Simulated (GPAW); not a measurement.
Two runs for the Cu L₃ edge of atom 2 in Cu2WS4 (P-42m). Run A: GPAW, LDA, full core hole (charged cell), 14-atom cell with 7.7 Å between holes, 3×3×3 k points, dipole transitions, Gaussian full width 0.9 eV up to 4 eV, rising linearly to 3.5 eV at 25 eV, without spin-orbit coupling. Run B differs in one choice.

Energy from the lowest empty level; intensity scaled to a mean of 1 over the first 20 eV:

```
E (eV)     A     B
 -2.00  0.00  0.00
 -1.25  0.00  0.00
 -0.50  0.25  0.30
  0.25  2.07  1.52
  1.00  1.29  1.46
  1.75  0.58  1.00
  2.50  0.25  0.17
  3.25  0.42  0.38
  4.00  0.57  0.47
  4.75  0.98  0.81
  5.50  1.06  1.13
  6.25  1.07  0.96
  7.00  1.29  1.24
  7.75  1.21  1.35
  8.50  0.98  1.11
  9.25  0.88  0.89
 10.00  0.95  0.98
 10.75  0.98  1.07
 11.50  0.94  0.97
 12.25  0.94  0.91
 13.00  0.93  0.88
 13.75  0.95  0.90
 14.50  0.99  1.00
 15.25  1.00  1.11
 16.00  1.02  1.13
 16.75  1.08  1.06
 17.50  1.15  1.03
 18.25  1.19  1.10
 19.00  1.22  1.22
 19.75  1.27  1.32
 20.50  1.32  1.38
 21.25  1.36  1.41
 22.00  1.39  1.42
 22.75  1.38  1.40
 23.50  1.35  1.37
 24.25  1.30  1.33
 25.00  1.26  1.28
 25.75  1.22  1.23
 26.50  1.21  1.21
 27.25  1.21  1.23
 28.00  1.25  1.29
 28.75  1.29  1.34
 29.50  1.33  1.39
 30.25  1.37  1.42
 31.00  1.40  1.44
 31.75  1.43  1.45
```

**Question.** What was changed?
a) the volume of the cell
b) the k mesh of the field
c) the size of the supercell
d) the broadening

(c): run B changes the supercell atoms from 14 to 7. Against the first run the r.m.s. difference is 11 %. The highest intensity below 24 eV goes from 0.4 eV (2.20) to 0.5 eV (1.60). Other settings could leave a like mark; this is the one that was changed.

Wall times of the underlying runs (GPAW, LDA, Cu2WS4, cutoff 430 eV), all on 4 MPI ranks of Intel Xeon 6975P-C (Granite Rapids), shared host:

| run | atoms | k-mesh | spectrum's k-mesh | empty bands | core hole | wall time |
| --- | --- | --- | --- | --- | --- | --- |
| SCF | 7 | 5×5×5 | – | – | – | 16 s |
| core-level spectrum | 14 | 2×2×2 | 3×3×3 | 204 | FCH | 1.9 min |
| core-level spectrum | 7 | 2×2×2 | 3×3×3 | 104 | FCH | 18 s |

[Banner, clock and machine lines of the logs are left out without a mark of their own.]

[Logs are printed without paths, hosts, clocks, repeated set-up lines and the standing remarks that a program may print on its own settings, such as how far it seeks lower states.]

[Hosts, paths, dates, database ids (printed as entryN), source tags and the programs' standing remarks are cut or masked in the printed files.]

[Lists of maxima count a maximum above −3 eV only where it reaches 4 % of the highest in the window and stands out from its surroundings by 2 % of it (1.5 % where it reaches 55 %); shoulders and weaker maxima are passed over, and of the rest the first, up to two pre-edge ones and the few strongest are named.]
